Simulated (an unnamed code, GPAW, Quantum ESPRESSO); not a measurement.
# The valence band of BN as photoemission sees it, part 2 of 9

Aim: the valence spectrum of BN from He I to hard X-rays, and which orbitals make each feature.

What experiments report for this system:
- Band energy, TO(T) phonon-assisted indirect exciton emission line: 5.79 eV (photoluminescence; HPHT-grown crystal; 8 K; phonon-assisted exciton emission line, not the gap; lies below the indirect exciton by a phonon energy). “Spontaneous emission of color centers at 4eV in hexagonal boron nitride under hydrostatic pressure”, 2019, arxiv:1905.07985.
- Band energy, S2 emission line, indirect exciton with LA phonon emission at T point: 5.86 eV (photoluminescence, 6.22 eV excitation; as-exfoliated hBN crystal; 10 K; Phonon-assisted exciton emission line, below the indirect exciton (~5.96 eV) by an LA phonon energy; not the gap; assignment from literature). “Deep-ultraviolet electroluminescence and photocurrent generation in graphene/hBN/graphene heterostructures”, 2021, pmc:8654827.

unnamed code, Quantum ESPRESSO 7.5 and GPAW 26.7.0; DFT, PBE, plane-wave PAW, default files, scalar-relativistic (the session's first sound run).

So far: The starting structure; The base run.

The database entry behind the starting cell differs from later determinations by our own check (about 0.3 % short, minor phase), so it need not match the best structure at ambient conditions.

## Step 2: The base run (continued)

Valence density in the ac plane at fractional y = 0.333, with atoms of N and B within 0.2 Å of it. It is the smooth field of the valence electrons, not physical close to the nuclei.

Ten even steps from '_' (0.0 e/Å³) to '@' (3.7 e/Å³), each cell a mean:
```
__________________________
__________________________
__________________________
................____......
::::::::::::::..........::
::::::::::::::::..__..::::
::::::::::::::........::::
..........................
__________________________
__________________________
__________________________
__________________________
__________________________
__________________________
______________........____
..______....::--====--::..
::........::==**%%%%##++--
::......::--**@@@@@@@@##==
::........--++%%@@@@%%**--
..______....::==++++==--::
____________............__
__________________________
__________________________
__________________________
```
Columns run along a (2.5 Å), rows up along c (6.6 Å). Atoms in or near the plane, at fractional coordinates: N at (0.67, 0.25), B at (0.67, 0.75).

ELF in the ac plane at fractional y = 0.333, with atoms of N and B within 0.2 Å of it. It is the smooth field of the valence electrons, not physical close to the nuclei.

Ten even steps from '0' (0.00) to '9' (0.83), each cell a mean:
```
0000000000000
2222222211122
5555554333345
7777776422357
8878887300168
9888997200059
9878887300168
7777776411357
6656655433345
3333333222223
0111100000000
0000000000000
0000001122111
2111234566553
5322468888887
7434689999999
8534899855799
9635899510489
9634899733699
7534799988999
6323578999987
3111246677765
0000012233221
0000000000000
```
Columns run along a (2.5 Å), rows up along c (6.6 Å). Atoms in or near the plane, at fractional coordinates: N at (0.67, 0.25), B at (0.67, 0.75).

Electrostatic potential energy in the ac plane at fractional y = 0.333, with atoms of N and B within 0.2 Å of it. With pseudopotentials it is smooth inside the atoms' cores, unlike the true potential.

Ten even steps from '_' (-52 eV) to '@' (10 eV), each cell a mean:
```
@@@@@@@@@@@@@@@@@@@@@@@@@@
@@@@@@@@@@@@@@@@@@@@@@@@@@
@@@@@@@@@@@@@@%%%%%%%%@@@@
@@@@@@@@@@%%%%**++++**##%%
%%%%%%%%%%##++::..__::==##
%%##########==________::**
%%%%%%%%%%##==..______--**
%%@@@@@@@@%%##++====++**%%
@@@@@@@@@@@@%%%%####%%%%@@
@@@@@@@@@@@@@@@@@@@@@@@@@@
@@@@@@@@@@@@@@@@@@@@@@@@@@
@@@@@@@@@@@@@@@@@@@@@@@@@@
@@@@@@@@@@@@@@@@@@@@@@@@@@
@@@@@@@@@@@@@@@@@@@@@@@@@@
@@@@@@@@@@@@@@@@@@@@@@@@@@
@@@@%%%%@@@@%%##++++**%%@@
%%%%%%%%%%%%++::____::==##
%%##########--________::**
%%%%####%%##==..______--**
%%%%%%%%%%%%##++====++##%%
@@@@@@@@@@@@@@@@%%%%%%@@@@
@@@@@@@@@@@@@@@@@@@@@@@@@@
@@@@@@@@@@@@@@@@@@@@@@@@@@
@@@@@@@@@@@@@@@@@@@@@@@@@@
```
Columns run along a (2.5 Å; values clipped at the 3rd and 97th percentile), rows up along c (6.6 Å). Atoms in or near the plane, at fractional coordinates: N at (0.67, 0.25), B at (0.67, 0.75).

The spectra weight each projected shell by its atomic cross section (Dirac–Hartree–Slater) and angular factor, for unpolarised light with the analyser at 45° from the beam. Broadening, on top of any smearing of the DOS itself: a Gaussian of 0.45 eV and a Lorentzian of 0.1 eV plus 0 times the binding energy (full widths), Fermi edge at 20 K. Curves are cut 10 eV under the photon energy, above any shell that the free atom's threshold puts out of reach, or at the lower edge of the window: 11.2 eV at 21.2 eV, 19.3 eV at 60 eV, 19.3 eV at 150 eV, 19.3 eV at 1486.7 eV and 19.3 eV at 8047.8 eV. Dipole terms alone, which is rough above 3 keV; no background, satellites or final-state effects.

Share of each shell in the spectrum's area (%), by photon energy:

| shell | 21.2 eV | 60 eV | 150 eV | 1486.7 eV | 8047.8 eV |
| --- | --- | --- | --- | --- | --- |
| N 2s | 0.0 | 13.0 | 31.6 | 73.3 | 86.9 |
| N 2p | 84.4 | 74.9 | 57.2 | 16.2 | 3.8 |
| B 2s | 1.7 | 4.8 | 7.2 | 9.8 | 9.2 |
| B 2p | 13.9 | 7.3 | 4.0 | 0.7 | 0.1 |

Cross sections used, in Mb an electron:

| shell | 21.2 eV | 60 eV | 150 eV | 1486.7 eV | 8047.8 eV |
| --- | --- | --- | --- | --- | --- |
| N 2s | - | 0.42 | 0.12 | 5.8e-4 | 4.1e-6 |
| N 2p | 3.1 | 0.61 | 0.053 | 2.8e-5 | 3.6e-8 |
| B 2s | 0.80 | 0.29 | 0.050 | 1.4e-4 | 7.9e-7 |
| B 2p | 1.6 | 0.12 | 0.0076 | 2.4e-6 | 2.6e-9 |

At this lattice the functional leaves a pressure of 5.1 GPa, which widens the bands against the functional's own equilibrium.

## Step 3: With LDA

This step: DFT, LDA, plane-wave PAW, default files, scalar-relativistic (unnamed code).

The run is repeated with LDA on the same cell, to see how much the levels hang on the functional.

Input file input.yaml:

```yaml
crystal:
  lattice:
    - [2.49824, 0.0, 0.0]
    - [-1.24912, 2.1635393048, 0.0]
    - [0.0, 0.0, 6.6357]
  atoms:
    - { symbol: "N", position: [0.6666666667, 0.3333333333, 0.25] }
    - { symbol: "N", position: [0.3333333333, 0.6666666667, 0.75] }
    - { symbol: B, position: [0.6666666667, 0.3333333333, 0.75] }
    - { symbol: B, position: [0.3333333333, 0.6666666667, 0.25] }
kpoints:
  mp_grid: { grid: [12, 12, 4] }
  band_path:
    path:
      - [[0.0, 0.0, 0.0], [0.5, 0.0, 0.0], [0.333333, 0.333333, 0.0], [0.0, 0.0, 0.0], [0.0, 0.0, 0.5], [0.5, 0.0, 0.5], [0.333333, 0.333333, 0.5], [0.0, 0.0, 0.5]]
      - [[0.5, 0.0, 0.5], [0.5, 0.0, 0.0]]
      - [[0.333333, 0.333333, 0.5], [0.333333, 0.333333, 0.0]]
    npoints: 10
scf:
  occupations: { method: fermi_dirac, width: 0.02 }
  n_extra_bands: 12
hamiltonian:
  xc: lda
  pseudopotentials: { kind: paw }
output:
  forces: true
  stress: true
  dos:
    projected: true
    de: 0.05
    e_range: [-36, 12]
    nscf_kmesh: { grid: [24, 24, 8] }
  fatbands: true
```

Command:

```
dft run input.yaml --threads 4 --pin off --max-ram 12288MiB --backend cpu --events-out ev --progress --plain --runs-dir out
```

Numbers of over 12 decimals in the logs are rounded to 6 here.

The program printed:

```text
[...]
Crystal: 4 atoms, lattice volume = 35.866 Å³
Basis set: ecut = 420 eV, 689 PW (Γ)
Bands: 20, of which v1, the nominal top of the filled ones, is band 8 counted from 1 (7 counted from 0)
Symmetry: 24 space group operations
[...]
k-points: 57 of 576
[...]
SCF iter   1: F=—  HF=-1052.694729 eV  |F-HF|=—  |Δ(HF+E_count)|=         —  Δρ=8.59e-3  dr2=2.41e-2  ethr=1.77e-3  ⟨swp⟩=5.3  Hψ=5077  notcnv=0  defer=104
[...]
SCF iter   6: F=-1052.688534 eV  HF=-1052.688534 eV  |F-HF|=4.03e-9  |Δ(HF+E_count)|=   2.05e-8  Δρ=8.92e-6  dr2=8.24e-9  ethr=6.25e-10  ⟨swp⟩=8.2  Hψ=4777  notcnv=0
SCF 1 converged in 6 iterations: F = -1052.688534 eV  dr2 = 8.24e-9
[...]
NSCF: frozen V_eff on 93 k-points
[...]
SCF converged after 6 iterations
Free energy (F): -1052.688534 eV
[...]
Internal energy: -1052.688534 eV  (E = F + TS)
E sigma→0 (E₀):  -1052.688534 eV
Fermi energy:    6.572906 eV
[...]
--- Stress (GPa, compression-positive) ---
       -4.134543       0.000000       0.000000
        0.000000      -4.134543      -0.000000
        0.000000      -0.000000      -0.553575
  P = ⅓ Tr σ = -2.9409 GPa (-29.409 kbar)
--- Band table (eV; the first three rows and the last of 57) ---
  k-point 0: bands = [... 4 lower, 3.1788, 3.1788, 3.2167, 3.2167, 9.4564, 14.5645, 16.0223, 16.0223, ... 8 higher]
  k-point 1: bands = [... 4 lower, 3.1846, 3.1846, 3.2106, 3.2106, 10.1763, 13.6949, 16.0408, 16.0408, ... 8 higher]
  k-point 2: bands = [... 4 lower, 3.1971, 3.1971, 3.1971, 3.1971, 11.8786, 11.8786, 16.0847, 16.0847, ... 8 higher]
  k-point 56: bands = [... 4 lower, -2.5520, -2.5520, 4.5055, 4.5055, 9.0286, 9.0286, 16.1436, 16.1436, ... 8 higher]
```

Run time: 3.1 s. Hardware: 4 threads of Intel Xeon Platinum 8259CL at 2.50GHz (Skylake/Cascade Lake), shared host; peak memory 0.39 GiB; 11 s of CPU time.

This step gave:

```
free energy                                    : -1052.6885 eV
Fermi energy                                   : 6.573 eV
pressure                                       : -2.941 GPa
gap on the k-mesh                              : 4.102 eV
share of occupied states in no projected shell : 0.0048 of the occupied states in the window
gap on the path                                : 4.055 eV
least direct gap on the path                   : 4.523 eV
valence top on path                            : 0.0473 eV
```

Electronic bands along the path, in eV, zero at the valence-band maximum; v1 is the highest filled band, c1 the lowest empty one:

| point | v4 | v3 | v2 | v1 | c1 | c2 |
| --- | --- | --- | --- | --- | --- | --- |
| Γ | -1.33 | -1.33 | -1.29 | -1.29 | 4.95 | 10.06 |
| halfway | -4.70 | -2.97 | -2.92 | -2.69 | 6.79 | 8.66 |
| M | -4.17 | -4.10 | -1.49 | -0.43 | 4.10 | 5.55 |
| halfway | -5.49 | -5.42 | -1.04 | -0.17 | 4.36 | 5.38 |
| K | -7.05 | -7.05 | -0.09 | -0.09 | 4.75 | 4.75 |
| halfway | -4.17 | -3.93 | -3.88 | -2.24 | 7.46 | 8.29 |
| Γ | -1.33 | -1.33 | -1.29 | -1.29 | 4.95 | 10.06 |
| halfway | -1.32 | -1.32 | -1.29 | -1.29 | 5.67 | 9.19 |
| A | -1.31 | -1.31 | -1.31 | -1.31 | 7.37 | 7.37 |
| halfway | -3.78 | -3.78 | -2.94 | -2.94 | 8.01 | 8.01 |
| L | -4.14 | -4.14 | -0.94 | -0.94 | 4.59 | 4.59 |
| halfway | -5.46 | -5.46 | -0.56 | -0.56 | 4.66 | 4.66 |
| H | -7.06 | -7.06 | 0.00 | 0.00 | 4.52 | 4.52 |
| halfway | -3.92 | -3.92 | -3.27 | -3.27 | 7.83 | 7.83 |
| A | -1.31 | -1.31 | -1.31 | -1.31 | 7.37 | 7.37 |
| jump to L | -4.14 | -4.14 | -0.94 | -0.94 | 4.59 | 4.59 |
| halfway | -4.16 | -4.11 | -1.32 | -0.57 | 4.19 | 5.21 |
| M | -4.17 | -4.10 | -1.49 | -0.43 | 4.10 | 5.55 |
| jump to H | -7.06 | -7.06 | 0.00 | 0.00 | 4.52 | 4.52 |
| halfway | -7.05 | -7.05 | -0.04 | -0.04 | 4.64 | 4.64 |
| K | -7.05 | -7.05 | -0.09 | -0.09 | 4.75 | 4.75 |

Of the projections kept (N s, N p, B s, B p, not projected), the largest for each band there; the rest of the weight can lie on other orbitals:

| point | v4 | v3 | v2 | v1 | c1 | c2 |
| --- | --- | --- | --- | --- | --- | --- |
| Γ | N p 0.77 | N p 0.77 | N p 0.78 | N p 0.78 | not projected 0.40 | B p 0.48 |
| M | N p 0.66 | N p 0.66 | N p 0.77 | N p 0.94 | B p 0.90 | B p 0.75 |
| K | N p 0.70 | N p 0.70 | N p 0.96 | N p 0.96 | B p 0.96 | B p 0.96 |
| Γ | N p 0.77 | N p 0.77 | N p 0.78 | N p 0.78 | not projected 0.40 | B p 0.48 |
| A | N p 0.77 | N p 0.77 | N p 0.77 | N p 0.77 | not projected 0.32 | not projected 0.32 |
| L | N p 0.66 | N p 0.66 | N p 0.85 | N p 0.85 | B p 0.81 | B p 0.81 |

The electronic bands as a text plot (rows in eV, shown from -8.0 to 10.1 only):

```
    9.7 |++++                +++++
    8.9 |    +              +     +
    8.2 |                  +          ++              +++
    7.4 |     ++          ++       +++  +                ++
    6.7 |    + +         +  +            +           +
    5.9 |  ++   +       ++   +    +       +         +
    5.2 |++      +++++ ++     ++++         +       +        ++
    4.4 |       ++++++++                    +++++++        ++++++
    3.7 |
    2.9 |
    2.2 |
    1.4 |
    0.7 |
   -0.1 |        ********                      ****           ***
   -0.8 |       *  *** * *                 ****    *       ***
   -1.6 |**    ****     * *   ********    *         *    ** **
   -2.3 | *****          * * **      **  *           *  **
   -3.1 |  *****          * **        ***             ***
   -3.8 |**** ****         *  ***      * ****         **   ***
   -4.6 |    *    *       * *    **   *      *       * **
   -5.3 |   **     *     * * *     *** *      *     * *  **
   -6.1 |***  *     *   * *   *****     *      *   *
   -6.8 |      *     ***                 *      ***  *        ***
   -7.6 |             * **                         **          **
         Γ       M    K         Γ  A        L    H        A|LM|HK
```

The DOS has structure finer than the step of the table below, so its rows give means over 1 eV, whole bins alone (the curve runs from -19.1 to 14.0 eV). Peaks (eV: height): total -14.4: 2.51, -4.2: 2.95, 11.5: 3.69, 12.8: 2.60; N 2p -8.1: 1.35, -4.2: 1.90, -1.5: 1.25, 11.5: 0.448; B 2p -14.4: 0.949, -4.2: 0.931, 4.6: 1.35, 11.5: 1.74; B 2s 10.1: 0.441, 11.5: 0.321, 12.0: 0.332, 13.3: 0.456; N 2s -14.4: 1.38, 11.5: 0.373.

DOS against E, zero at the valence-band maximum; means over each step; values in states/eV/cell:

| E (eV) | total | N 2p | B 2p | B 2s | N 2s |
| --- | --- | --- | --- | --- | --- |
| -18 | 0.0279 | 1.7e-4 | 0.00105 | 0.0117 | 0.0147 |
| -17 | 0.719 | 0.0205 | 0.109 | 0.222 | 0.361 |
| -16 | 0.865 | 0.0428 | 0.239 | 0.154 | 0.421 |
| -15 | 1.18 | 0.0451 | 0.406 | 0.109 | 0.610 |
| -14 | 1.21 | 0.0138 | 0.466 | 0.0402 | 0.676 |
| -13 | 0 | 0 | 0 | 0 | 0 |
| -12 | 0 | 0 | 0 | 0 | 0 |
| -11 | 0 | 0 | 0 | 0 | 0 |
| -10 | 0 | 0 | 0 | 0 | 0 |
| -9 | 0.414 | 0.280 | 0.0417 | 0.0822 | 0.00654 |
| -8 | 1.36 | 0.870 | 0.254 | 0.182 | 0.0392 |
| -7 | 0.805 | 0.524 | 0.118 | 0.119 | 0.0401 |
| -6 | 1.11 | 0.705 | 0.238 | 0.126 | 0.0350 |
| -5 | 1.52 | 0.957 | 0.426 | 0.0983 | 0.0303 |
| -4 | 2.13 | 1.38 | 0.657 | 0.0596 | 0.0197 |
| -3 | 1.59 | 1.08 | 0.465 | 0.0286 | 0.0107 |
| -2 | 1.46 | 1.06 | 0.376 | 0.00880 | 0.00436 |
| -1 | 1.16 | 0.957 | 0.198 | 2.6e-4 | 6.5e-4 |
| 0 | 0.450 | 0.423 | 0.0224 | 2.9e-5 | 5.8e-5 |
| 1 | 0 | 0 | 0 | 0 | 0 |
| 2 | 0 | 0 | 0 | 0 | 0 |
| 3 | 0 | 0 | 0 | 0 | 0 |
| 4 | 0.156 | 0.00812 | 0.139 | 1.1e-6 | 1.9e-4 |
| 5 | 1.13 | 0.126 | 0.931 | 0.00873 | 0.00848 |
| 6 | 0.892 | 0.177 | 0.562 | 0.0306 | 0.0336 |
| 7 | 0.907 | 0.199 | 0.450 | 0.0506 | 0.0635 |
| 8 | 0.637 | 0.168 | 0.292 | 0.0350 | 0.0428 |
| 9 | 0.683 | 0.144 | 0.257 | 0.0797 | 0.0625 |
| 10 | 1.11 | 0.103 | 0.297 | 0.285 | 0.202 |
| 11 | 1.61 | 0.154 | 0.513 | 0.306 | 0.231 |
| 12 | 2.40 | 0.264 | 0.776 | 0.281 | 0.211 |
| 13 | 2.23 | 0.275 | 0.455 | 0.404 | 0.121 |

Side by side:

| quantity | this run | base run | difference |
| --- | --- | --- | --- |
| gap on the path (eV) | 4.0548 | 4.2516 | -0.197 |
| least direct gap on the path (eV) | 4.5231 | 4.6636 | -0.140 |
| gap on the k-mesh (eV) | 4.1021 | 4.2946 | -0.193 |

One result that differs is the gap on the path, 4.05 eV against 4.25 eV.

At this level the gap is 4.05 eV on the path.

## Step 4: A coarser DOS mesh

This step: DFT, PBE, plane-wave PAW, default files, scalar-relativistic (unnamed code).

A coarser mesh is cheaper; this run shows what it does to the DOS. The DOS is also smeared by Gaussians here, in place of tetrahedra.

input.yaml, the sections that differ from step 3:

```yaml
kpoints:
  mp_grid: { grid: [12, 12, 4] }
hamiltonian:
  xc: pbe
  pseudopotentials: { kind: paw }
output:
  forces: true
  stress: true
  dos:
    projected: true
    de: 0.05
    e_range: [-36, 12]
    nscf_kmesh: { grid: [12, 12, 4] }
    method: { smearing: { sigma: 0.1, scheme: gaussian } }
# crystal, scf: as in step 3
```

The program printed:

```text
[...]
Crystal: 4 atoms, lattice volume = 35.866 Å³
Basis set: ecut = 420 eV, 689 PW (Γ), exchange–correlation on 36×36×90 points (8 copies of the dense FFT grid, shifted against one another)
Bands: 20, of which v1, the nominal top of the filled ones, is band 8 counted from 1 (7 counted from 0)
Symmetry: 24 space group operations
[...]
k-points: 57 of 576
[...]
SCF iter   1: F=—  HF=-1084.799709 eV  |F-HF|=—  |Δ(HF+E_count)|=         —  Δρ=1.42e-3  dr2=2.12e-4  ethr=1.77e-3  ⟨swp⟩=5.4  Hψ=5243  notcnv=0  defer=106
[...]
SCF iter   6: F=-1084.801853 eV  HF=-1084.801853 eV  |F-HF|=4.37e-10  |Δ(HF+E_count)|=   5.48e-8  Δρ=2.35e-6  dr2=1.05e-9  ethr=1.44e-10  ⟨swp⟩=6.3  Hψ=5126  notcnv=0
SCF 1 converged in 6 iterations: F = -1084.801853 eV  dr2 = 1.05e-9
[...]
SCF converged after 6 iterations
Free energy (F): -1084.801853 eV
[...]
Internal energy: -1084.801853 eV  (E = F + TS)
E sigma→0 (E₀):  -1084.801853 eV
Fermi energy:    6.955069 eV
[...]
--- Stress (GPa, compression-positive) ---
        6.119203       0.000000       0.000000
       -0.000000       6.119203       0.000000
        0.000000       0.000000       2.984592
  P = ⅓ Tr σ = 5.0743 GPa (50.743 kbar)
--- Band table (eV; the first three rows and the last of 57) ---
  k-point 0: bands = [... 4 lower, 3.4722, 3.4722, 3.5094, 3.5094, 10.0608, 15.1420, 16.4270, 16.4270, ... 8 higher]
  k-point 1: bands = [... 4 lower, 3.4778, 3.4778, 3.5035, 3.5035, 10.7627, 14.2440, 16.4450, 16.4450, ... 8 higher]
  k-point 2: bands = [... 4 lower, 3.4903, 3.4903, 3.4903, 3.4903, 12.4359, 12.4359, 16.4878, 16.4878, ... 8 higher]
  k-point 56: bands = [... 4 lower, -2.3641, -2.3641, 4.7929, 4.7929, 9.4565, 9.4565, 16.8378, 16.8378, ... 8 higher]
```

Run time: 1.1 s. Hardware: 4 threads; peak memory 0.38 GiB.

This step gave:

- free energy: -1084.8019 eV
- Fermi energy: 6.955 eV
- pressure: 5.074 GPa
- gap on the k-mesh: 4.295 eV
- share of occupied states in no projected shell: 0.0049 of the occupied states in the window

The DOS has structure finer than the step of the table below, so its rows give means over 1 eV, whole bins alone (the curve runs from -19.5 to 14.1 eV). Peaks (eV: height): total -14.6: 3.57, -8.1: 3.05, -2.9: 3.06, 12.3: 3.24; N 2p -8.1: 1.94, -4.2: 1.95, -3.6: 1.86, -2.9: 2.12; B 2p -14.6: 1.31, 4.8: 1.32, 5.2: 1.23, 11.7: 1.28; B 2s 10.6: 0.573, 11.0: 0.421, 12.1: 0.569, 13.6: 0.745; N 2s -16.1: 0.746, -15.3: 0.994, -14.6: 1.99, -14.2: 1.07.

The DOS by E, zero at the valence-band maximum; means over each step; values in states/eV/cell:

| E (eV) | total | N 2p | B 2p | B 2s | N 2s |
| --- | --- | --- | --- | --- | --- |
| -19 | 0 | 0 | 0 | 0 | 0 |
| -18 | 0.144 | 0.00143 | 0.00854 | 0.0563 | 0.0764 |
| -17 | 0.812 | 0.0278 | 0.148 | 0.221 | 0.409 |
| -16 | 0.814 | 0.0393 | 0.234 | 0.127 | 0.405 |
| -15 | 1.61 | 0.0441 | 0.565 | 0.114 | 0.867 |
| -14 | 0.623 | 0.00398 | 0.242 | 0.0126 | 0.360 |
| -13 | 0 | 0 | 0 | 0 | 0 |
| -12 | 0 | 0 | 0 | 0 | 0 |
| -11 | 0 | 0 | 0 | 0 | 0 |
| -10 | 0 | 0 | 0 | 0 | 0 |
| -9 | 0.540 | 0.364 | 0.0573 | 0.107 | 0.00699 |
| -8 | 1.37 | 0.878 | 0.249 | 0.188 | 0.0422 |
| -7 | 0.755 | 0.491 | 0.112 | 0.111 | 0.0361 |
| -6 | 0.972 | 0.618 | 0.202 | 0.113 | 0.0307 |
| -5 | 1.51 | 0.945 | 0.433 | 0.0978 | 0.0236 |
| -4 | 2.24 | 1.46 | 0.685 | 0.0614 | 0.0230 |
| -3 | 1.55 | 1.06 | 0.442 | 0.0307 | 0.0135 |
| -2 | 1.40 | 1.03 | 0.361 | 0.00656 | 0.00307 |
| -1 | 1.20 | 0.993 | 0.201 | 5.0e-5 | 5.2e-4 |
| 0 | 0.450 | 0.424 | 0.0213 | 2.6e-5 | 4.9e-5 |
| 1 | 0 | 0 | 0 | 0 | 0 |
| 2 | 0 | 0 | 0 | 0 | 0 |
| 3 | 0 | 0 | 0 | 0 | 0 |
| 4 | 0.0616 | 0.00284 | 0.0554 | 0 | 6.0e-5 |
| 5 | 1.08 | 0.104 | 0.923 | 0.00407 | 0.00435 |
| 6 | 0.831 | 0.156 | 0.556 | 0.0265 | 0.0250 |
| 7 | 0.841 | 0.182 | 0.453 | 0.0424 | 0.0513 |
| 8 | 0.861 | 0.210 | 0.402 | 0.0531 | 0.0642 |
| 9 | 0.599 | 0.129 | 0.234 | 0.0693 | 0.0542 |
| 10 | 1.08 | 0.121 | 0.316 | 0.268 | 0.185 |
| 11 | 1.40 | 0.115 | 0.400 | 0.328 | 0.234 |
| 12 | 2.50 | 0.289 | 0.885 | 0.316 | 0.233 |
| 13 | 1.95 | 0.227 | 0.410 | 0.311 | 0.114 |

[end of part 2 of 9]

[Logs are printed without paths, hosts, clocks, repeated set-up lines and the standing remarks that a program may print on its own settings, such as how far it seeks lower states.]

[Hosts, paths, dates, database ids (printed as entryN), source tags and the programs' standing remarks are cut or masked in the printed files.]

[Maps of the electrostatic potential energy from the unnamed code leave out the sawtooth potential of an applied field or a dipole correction, so their vacuum need not be flat; work functions include it.]

[Peak lists hold at most the 14 tallest peaks of each spectrum; further lines can be left out.]
